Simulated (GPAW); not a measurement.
**CaS (Oldhamite): G0W0 on several meshes in GPAW**

Wanted: mesh dependence and cost of G0W0 for CaS (Oldhamite).

Program: GPAW 26.7.0. Level of theory: LDA and many-body steps on it, plane waves. Results are calculated unless marked as measured.

The database entry behind the starting cell differs from later determinations by our own check (0.1 to 0.3 % short, probably kX units), so it need not match the best structure at ambient conditions.

### 1. The starting structure

It takes space group Fm-3m (No. 225, cubic). Conventional cell: a = 5.686 Å, b = 5.686 Å, c = 5.686 Å, α = 90.00°, β = 90.00°, γ = 90.00°. Nearest to Ca lie 6 S at 2.84 Å. Nearest to S lie 6 Ca at 2.84 Å. Farther neighbours and most contacts between anions are not listed.

Coordinates:

```xyz
2
Lattice="0.0000 2.8430 2.8430 2.8430 0.0000 2.8430 2.8430 2.8430 0.0000" Properties=species:S:1:pos:R:3 pbc="T T T"
Ca    0.0000    0.0000    0.0000
S     2.8430    2.8430    2.8430
```

The cell and positions come from the Crystallography Open Database and are kept as given unless a step says otherwise.

### 2. Empty states on the mesh, 4×4×4 mesh, 422 bands

This step: GPAW 26.7.0; DFT, LDA, plane waves, PAW.

The sums over transitions need many empty states on a uniform mesh; this step solves for them.

Contents of run.py:

```python
import json
import numpy as np
from gpaw.mpi import world
from gpaw import GPAW

calc = GPAW('gs.gpw').fixed_density(kpts={'size': (4, 4, 4), 'gamma': True},
    parallel={'domain': 1, 'band': 1},
    txt='nscf.txt')
calc.diagonalize_full_hamiltonian(nbands=422)
calc.write('full.gpw', mode='all')
res = {}
kpts = calc.get_ibz_k_points()
res['kpts'] = kpts
res['eigenvalues'] = [calc.get_eigenvalues(kpt=k) for k in range(len(kpts))]
res['n_electrons'] = calc.get_number_of_electrons()

if world.rank == 0:
    with open('result.json', 'w') as f:
        json.dump(res, f, default=lambda x: x.tolist())
```

Command:

```console
$ mpirun -n 4 gpaw python run.py
```

Numbers of over 12 decimals in the logs are rounded to 6 here.

The log of the run:

```text
Diagonalizing LCAO Hamiltonian
Converting LCAO to pw mode
convergence criteria:
- Maximum integral of absolute [eigenst]ate change: 4e-08 eV^2 / valence electron
maximum number of iterations: 100

SCF iterations
|iter     |     time |      energy | eigst |  dens |
|iter:   1|  |             | +2.08 |       |
|iter:   2|  |             | +0.73 |       |
|iter:   3|  |             | +0.03 |       |
[...]
|iter:  10|  |             | -6.26 |       |
|iter:  11|  |             | -7.11 |       |
|iter:  12|  |             | -7.71c|       |
SCF steps: 12
  __  _  _
 | _ |_)|_||  |
 |__||  | ||/\| - 26.7.0

Input parameters:
  mode=PW(ecut=450.000000),
  convergence={'density': 1e-06, 'bands': -3},
  gpts=array([20, 20, 20]),
  kpts=MonkhorstPack(size=(4, 4, 4), gamma=True),
  maxiter=100,
  nbands=15,
  occupations=Occupations(name='fermi-dirac', width=0.001, fixmagmom=False),
  parallel={'domain': 1, 'band': 1},
  xc=XC(name='LDA')
Matrix size: 998x998
# Writing to full.gpw (mode='all')
  [... matrices ...]

timing:  # [seconds]
  Total: 2.358  # ━━━━━━━━━━━━━━━━━━━━━━━━━━━━━━━━━━━━━━━━━━━━━━━━━━━━━━━━━━━
```

Wall time 5.2 s (4 MPI ranks of Arm Neoverse V2, shared host); peak memory 0.94 GiB; 21 s of CPU time.

Numbers from this step:

| Quantity | Value |
| --- | --- |
| gap | 2.164 eV |
| k of the valence top | 0, 0, 0 |
| k of the conduction bottom | 0.5, 0.5, 0 |
| least direct gap | 2.991 eV |
| k points computed | 8 |
| lowest point of the top converged band, above the valence top | 239.9702 eV |

On this mesh the gap is 2.164 eV.

### 3. 4×4×4

G0W0 replaces the xc potential by the self-energy, built once from these orbitals. Only a window of levels is corrected, while the sums run over the empty bands that the input names.

This step: G0W0 on LDA, plane waves, PAW.

Contents of run.py:

```python
import json
import numpy as np
from gpaw.mpi import world
from gpaw.response.g0w0 import G0W0

gw = G0W0('full.gpw',
    filename='gw',
    kpts=[0, 5],
    bands=(6, 10),
    ecut=75,
    nbands=67,
    integrate_gamma='WS',
    ppa=True)
gw.calculate()
res = {mode: {k: v for k, v in r.items() if k != 'sigma_eskwn'}
       for mode, r in gw.all_results.items()}

if world.rank == 0:
    with open('result.json', 'w') as f:
        json.dump(res, f, default=lambda x: x.tolist())
```

Command:

```console
$ mpirun -n 4 gpaw python run.py
```

The log of the run:

```text
Using integrator: PointIntegrator
FrequencyGridDescriptor(from 0.000+0.000j to 0.000+27.211j eV, 2 points)
Nonperiodic BCs:  [False False False]
Using integrator: PointIntegrator
FrequencyGridDescriptor(from 0.000+0.000j to 0.000+27.211j eV, 2 points)
Nonperiodic BCs:  [False False False]
  ___  _ _ _
 |   || | | |
 | | || | | |
 |__ ||_____|
 |___|

BZ k-points: Symmetries present (total): 48

  [... matrices ...]
64 k-points: 4 x 4 x 4 Monkhorst-Pack grid + [1/8,1/8,1/8]
8 k-points in the irreducible part of the Brillouin zone
       k-points in crystal coordinates                weights
   0:     0.00000000    0.00000000    0.00000000          1/64
   1:     0.25000000    0.25000000    0.00000000          6/64
   2:     0.25000000    0.25000000    0.25000000          8/64
   3:     0.50000000    0.25000000   -0.25000000          6/64
   4:     0.50000000    0.25000000    0.25000000         12/64
   5:     0.50000000    0.50000000    0.00000000          3/64
   6:     0.50000000    0.50000000    0.25000000         24/64
   7:     0.50000000    0.50000000    0.50000000          4/64

Distributing spins, k-points and bands (1 x 2 x 4) over 4 processes
Number of blocks: 1

Quasi particle states:
k-points (IBZ indices): [0, 5]
Band range: (6, 10)
  [... matrices ...]
Computational parameters:
Plane wave cut-off: 75 eV
Number of bands: 67
Coulomb cutoff: None
Broadening: 0.1 eV

fxc modes: GW
Kernel: RPA
Using Godby-Needs plasmon-pole approximation:
  Fitting energy: i*E0, E0 = 1.000 Hartree
Summing all q:

Calculating screened Coulomb potential
No Coulomb truncation
FrequencyGridDescriptor(from 0.000+0.000j to 0.000+27.211j eV, 2 points)
Removing empty qpoint cache files...

Calculating chi0 body with:
    Ground state adapter containing:
    Number of spins: 1
    Number of kpoints: 64
    Number of irreducible kpoints: 8
    Number of completely occupied states: 8
    Number of partially occupied states: 8
    Occupied states memory: 0.9765625 M / cpu

    Linear response parametrization:
    q_c: [0.0, 0.0, 0.0]
    Number of frequency points: 2
    Planewave cutoff: 75.0
    Number of bands: 67
    Number of planewaves: 65
    Broadening (eta): 1e-06
    comm.size: 4
    kncomm.size: 4
    blockcomm.size: 1

    Memory estimate of potentially large arrays:
        chi0_wGG: 0.128937 M / cpu
Integrating chi0 body.

Symmetries of q_c:
    Direct symmetries (Uq -> q): 48
    Indirect symmetries (TUq -> q): 0
In total 48 allowed symmetries.

  [... matrices ...]
8 groups of equivalent kpoints. 87.5% reduction.

Integral kind: response function
Integrating chi0 head and wings.

Symmetries of q_c:
    Direct symmetries (Uq -> q): 48
    Indirect symmetries (TUq -> q): 0
In total 48 allowed symmetries.

  [... matrices ...]
8 groups of equivalent kpoints. 87.5% reduction.

Integral kind: response function wings

Calculating chi0 body with:
    Ground state adapter containing:
    Number of spins: 1
    Number of kpoints: 64
    Number of irreducible kpoints: 8
    Number of completely occupied states: 8
    Number of partially occupied states: 8
    Occupied states memory: 0.9765625 M / cpu

    Linear response parametrization:
[... the further q-points ...]

Results:
f:      Occupation numbers
eps:     KS-eigenvalues [eV]
vxc:     KS vxc [eV]
exx:     Exact exchange [eV]
sigma:   Self-energies [eV]
dsigma:  Self-energy derivatives
Z:       Renormalization factors
qp:      QP-energies [eV]

k-point 0 (0): (0.000, 0.000, 0.000)                GW
band       f     eps     vxc     exx   sigma  dsigma       Z      qp
                                                                   GW
   6   1.000   4.006 -15.356 -18.073   2.063  -0.267   0.789   3.490
   7   1.000   4.006 -15.356 -18.073   2.063  -0.267   0.789   3.490
   8   0.000   7.909 -11.714  -6.876  -3.847  -0.216   0.822   8.723
   9   0.000   7.982 -13.344  -6.754  -4.295  -0.227   0.815   9.851

k-point 1 (5): (0.500, 0.500, 0.000)                GW
band       f     eps     vxc     exx   sigma  dsigma       Z      qp
                                                                   GW
   6   1.000   3.179 -14.695 -17.791   2.283  -0.273   0.786   2.542
   7   1.000   3.179 -14.695 -17.791   2.283  -0.273   0.786   2.541
   8   0.000   6.170 -11.115  -5.825  -3.725  -0.216   0.822   7.457
   9   0.000   9.458 -16.464  -8.969  -4.394  -0.232   0.811  11.975
```

Elapsed: 7.8 s, on 4 MPI ranks; peak memory 0.96 GiB; 31 s of CPU time.

This step gave:

```
G0W0 gap on the points computed              : 3.967 eV
least direct G0W0 gap on the computed points : 4.915 eV
Z at the valence top                         : 0.7890
Z at the conduction bottom                   : 0.8223
starting gap on the mesh                     : 2.164 eV
k of the valence top                         : 0, 0, 0
k of the conduction bottom                   : 0.5, 0.5, 0
```

The gap on the mesh goes from 2.16 eV to 3.97 eV, a correction of +1.80 eV.

### 4. Empty states on the mesh, 6×6×6 mesh, 77 bands

This step: DFT, LDA, plane waves, PAW.

Contents of run.py:

```python
import json
import numpy as np
from gpaw.mpi import world
from gpaw import GPAW

calc = GPAW('gs.gpw').fixed_density(kpts={'size': (6, 6, 6), 'gamma': True},
    parallel={'domain': 1, 'band': 1},
    txt='nscf.txt')
calc.diagonalize_full_hamiltonian(nbands=77)
calc.write('full.gpw', mode='all')
res = {}
kpts = calc.get_ibz_k_points()
res['kpts'] = kpts
res['eigenvalues'] = [calc.get_eigenvalues(kpt=k) for k in range(len(kpts))]
res['n_electrons'] = calc.get_number_of_electrons()

if world.rank == 0:
    with open('result.json', 'w') as f:
        json.dump(res, f, default=lambda x: x.tolist())
```

Command:

```console
$ mpirun -n 4 gpaw python run.py
```

The log of the run:

```text
Diagonalizing LCAO Hamiltonian
Converting LCAO to pw mode
convergence criteria:
- Maximum integral of absolute [eigenst]ate change: 4e-08 eV^2 / valence electron
maximum number of iterations: 100

SCF iterations
|iter     |     time |      energy | eigst |  dens |
|iter:   1|  |             | +2.05 |       |
|iter:   2|  |             | +0.68 |       |
|iter:   3|  |             | +0.14 |       |
[...]
|iter:  10|  |             | -6.02 |       |
|iter:  11|  |             | -6.92 |       |
|iter:  12|  |             | -7.79c|       |
SCF steps: 12
  __  _  _
 | _ |_)|_||  |
 |__||  | ||/\| - 26.7.0

Input parameters:
  mode=PW(ecut=450.000000),
  convergence={'density': 1e-06, 'bands': -3},
  gpts=array([20, 20, 20]),
  kpts=MonkhorstPack(size=(6, 6, 6), gamma=True),
  maxiter=100,
  nbands=15,
  occupations=Occupations(name='fermi-dirac', width=0.001, fixmagmom=False),
  parallel={'domain': 1, 'band': 1},
  xc=XC(name='LDA')
Matrix size: 991x991
# Writing to full.gpw (mode='all')
  [... matrices ...]

timing:  # [seconds]
  Total: 3.477  # ━━━━━━━━━━━━━━━━━━━━━━━━━━━━━━━━━━━━━━━━━━━━━━━━━━━━━━━━━━━
```

Run time: 6.6 s. Hardware: 4 MPI ranks; peak memory 0.94 GiB; 26 s of CPU time.

Numbers from this step:

* gap: 2.164 eV
* k of the valence top: 0, 0, 0
* k of the conduction bottom: 0.5, 0.5, 0
* least direct gap: 2.991 eV
* k points computed: 16
* lowest point of the top converged band, above the valence top: 66.1980 eV

On this mesh the gap is 2.164 eV.

### 5. 6×6×6

This step: G0W0 on LDA, plane waves, PAW.

Contents of run.py:

```python
import json
import numpy as np
from gpaw.mpi import world
from gpaw.response.g0w0 import G0W0

gw = G0W0('full.gpw',
    filename='gw',
    kpts=[0, 12],
    bands=(6, 10),
    ecut=75,
    nbands=67,
    integrate_gamma='WS',
    ppa=True)
gw.calculate()
res = {mode: {k: v for k, v in r.items() if k != 'sigma_eskwn'}
       for mode, r in gw.all_results.items()}

if world.rank == 0:
    with open('result.json', 'w') as f:
        json.dump(res, f, default=lambda x: x.tolist())
```

Command:

```console
$ mpirun -n 4 gpaw python run.py
```

The log of the run:

```text
Using integrator: PointIntegrator
FrequencyGridDescriptor(from 0.000+0.000j to 0.000+27.211j eV, 2 points)
Nonperiodic BCs:  [False False False]
Using integrator: PointIntegrator
FrequencyGridDescriptor(from 0.000+0.000j to 0.000+27.211j eV, 2 points)
Nonperiodic BCs:  [False False False]
  ___  _ _ _
 |   || | | |
 | | || | | |
 |__ ||_____|
 |___|

BZ k-points: Symmetries present (total): 48

  [... matrices ...]
216 k-points: 6 x 6 x 6 Monkhorst-Pack grid + [1/12,1/12,1/12]
16 k-points in the irreducible part of the Brillouin zone
       k-points in crystal coordinates                weights
   0:     0.00000000    0.00000000    0.00000000          1/216
   1:     0.16666667    0.16666667    0.00000000          6/216
   2:     0.16666667    0.16666667    0.16666667          8/216
[...]
9:     0.50000000    0.33333333   -0.16666667         12/216
          ...
  15:     0.50000000    0.50000000    0.50000000          4/216

Distributing spins, k-points and bands (1 x 2 x 4) over 4 processes
Number of blocks: 1

Quasi particle states:
k-points (IBZ indices): [0, 12]
Band range: (6, 10)
  [... matrices ...]
Computational parameters:
Plane wave cut-off: 75 eV
Number of bands: 67
Coulomb cutoff: None
Broadening: 0.1 eV

fxc modes: GW
Kernel: RPA
Using Godby-Needs plasmon-pole approximation:
  Fitting energy: i*E0, E0 = 1.000 Hartree
Summing all q:

Calculating screened Coulomb potential
No Coulomb truncation
FrequencyGridDescriptor(from 0.000+0.000j to 0.000+27.211j eV, 2 points)
Removing empty qpoint cache files...

Calculating chi0 body with:
    Ground state adapter containing:
    Number of spins: 1
    Number of kpoints: 216
    Number of irreducible kpoints: 16
    Number of completely occupied states: 8
[...]
q_c: [1.3877787807814457e-17, 1.3877787807814457e-17, 1.3877787807814457e-17]
    Number of frequency points: 2
    Planewave cutoff: 75.0
    Number of bands: 67
    Number of planewaves: 65
    Broadening (eta): 1e-06
    comm.size: 4
    kncomm.size: 4
    blockcomm.size: 1

    Memory estimate of potentially large arrays:
        chi0_wGG: 0.128937 M / cpu
Integrating chi0 body.

Symmetries of q_c:
    Direct symmetries (Uq -> q): 48
    Indirect symmetries (TUq -> q): 0
In total 48 allowed symmetries.

  [... matrices ...]
16 groups of equivalent kpoints. 92.592593% reduction.

Integral kind: response function
Integrating chi0 head and wings.

Symmetries of q_c:
    Direct symmetries (Uq -> q): 48
    Indirect symmetries (TUq -> q): 0
In total 48 allowed symmetries.

  [... matrices ...]
16 groups of equivalent kpoints. 92.592593% reduction.

Integral kind: response function wings

Calculating chi0 body with:
    Ground state adapter containing:
    Number of spins: 1
    Number of kpoints: 216
    Number of irreducible kpoints: 16
    Number of completely occupied states: 8
    Number of partially occupied states: 8
[... the further q-points ...]

Results:
f:      Occupation numbers
eps:     KS-eigenvalues [eV]
vxc:     KS vxc [eV]
exx:     Exact exchange [eV]
sigma:   Self-energies [eV]
dsigma:  Self-energy derivatives
Z:       Renormalization factors
qp:      QP-energies [eV]

k-point 0 (0): (0.000, 0.000, 0.000)                GW
band       f     eps     vxc     exx   sigma  dsigma       Z      qp
                                                                   GW
   6   1.000   4.006 -15.356 -18.011   2.006  -0.268   0.789   3.494
   7   1.000   4.006 -15.356 -18.011   2.006  -0.268   0.789   3.494
   8   0.000   7.909 -11.714  -6.936  -3.791  -0.214   0.823   8.721
[...]
k-point 1 (12): (0.500, 0.500, 0.000)                GW
band       f     eps     vxc     exx   sigma  dsigma       Z      qp
                                                                   GW
[...]
8   0.000   6.170 -11.115  -5.877  -3.675  -0.215   0.823   7.457
   9   0.000   9.458 -16.464  -8.967  -4.393  -0.232   0.812  11.978
```

The job ended after 25 s (4 MPI ranks; peak memory 1.2 GiB; 1.7 min of CPU time).

Numbers from this step:

```yaml
g0w0_gap_on_the_points_computed: 3.964 eV
least_direct_g0w0_gap_on_the_computed_points: 4.914 eV
z_at_the_valence_top: 0.7886
z_at_the_conduction_bottom: 0.8231
starting_gap_on_the_mesh: 2.164 eV
k_of_the_valence_top: 0, 0, 0
k_of_the_conduction_bottom: 0.5, 0.5, 0
```

Against G0W0 in GPAW (4×4×4 mesh, 67 bands, screening to 75 eV, Godby-Needs plasmon pole), the gap moves by −0.004 eV.

### 6. The runs together

Times are wall times on 4 MPI ranks of Arm Neoverse V2, shared host, good to a factor of about two.

| run | mesh | bands | screening cutoff (eV) | DFT gap (eV) | gap on the mesh (eV) | direct (eV) | time |
| --- | --- | --- | --- | --- | --- | --- | --- |
| 4×4×4 | 4×4×4 | 67 | 75 | 2.164 | 3.967 | 4.915 | 7.8 s |
| 6×6×6 | 6×6×6 | 67 | 75 | 2.164 | 3.964 | 4.914 | 25 s |

### 7. Results

| Item | Value |
| --- | --- |
| 4×4×4 | 3.967 eV |
| 6×6×6 | 3.964 eV |
| known limits | not at the basis limit; coarse k mesh |

6×6×6: −0.004 eV against 4×4×4. Bands and cutoff are finite, so the gap is not at the basis limit. The miss can reach some tenths of an eV and take either sign; the mesh is an error of its own. These stock PAW sets were not made for GW. In the G0W0 runs levels were corrected at 2 k points alone, so a gap called «on the mesh» is the least over those, and an edge elsewhere would be missed. The 4×4×4 mesh is coarse for this cell, which bears on the long-range parts of exchange and screening.

[Paths, hosts, dates, memory and timing lines, banners, echoed tables and standing remarks are left out of the program output.]

[Logs are printed without paths, hosts, clocks, repeated set-up lines and the standing remarks that a program may print on its own settings, such as how far it seeks lower states.]

[Runs of the session that timed out or met a known fault of the program may be left out.]

[Hosts, paths, dates, database ids (printed as entryN), source tags and the programs' standing remarks are cut or masked in the printed files.]
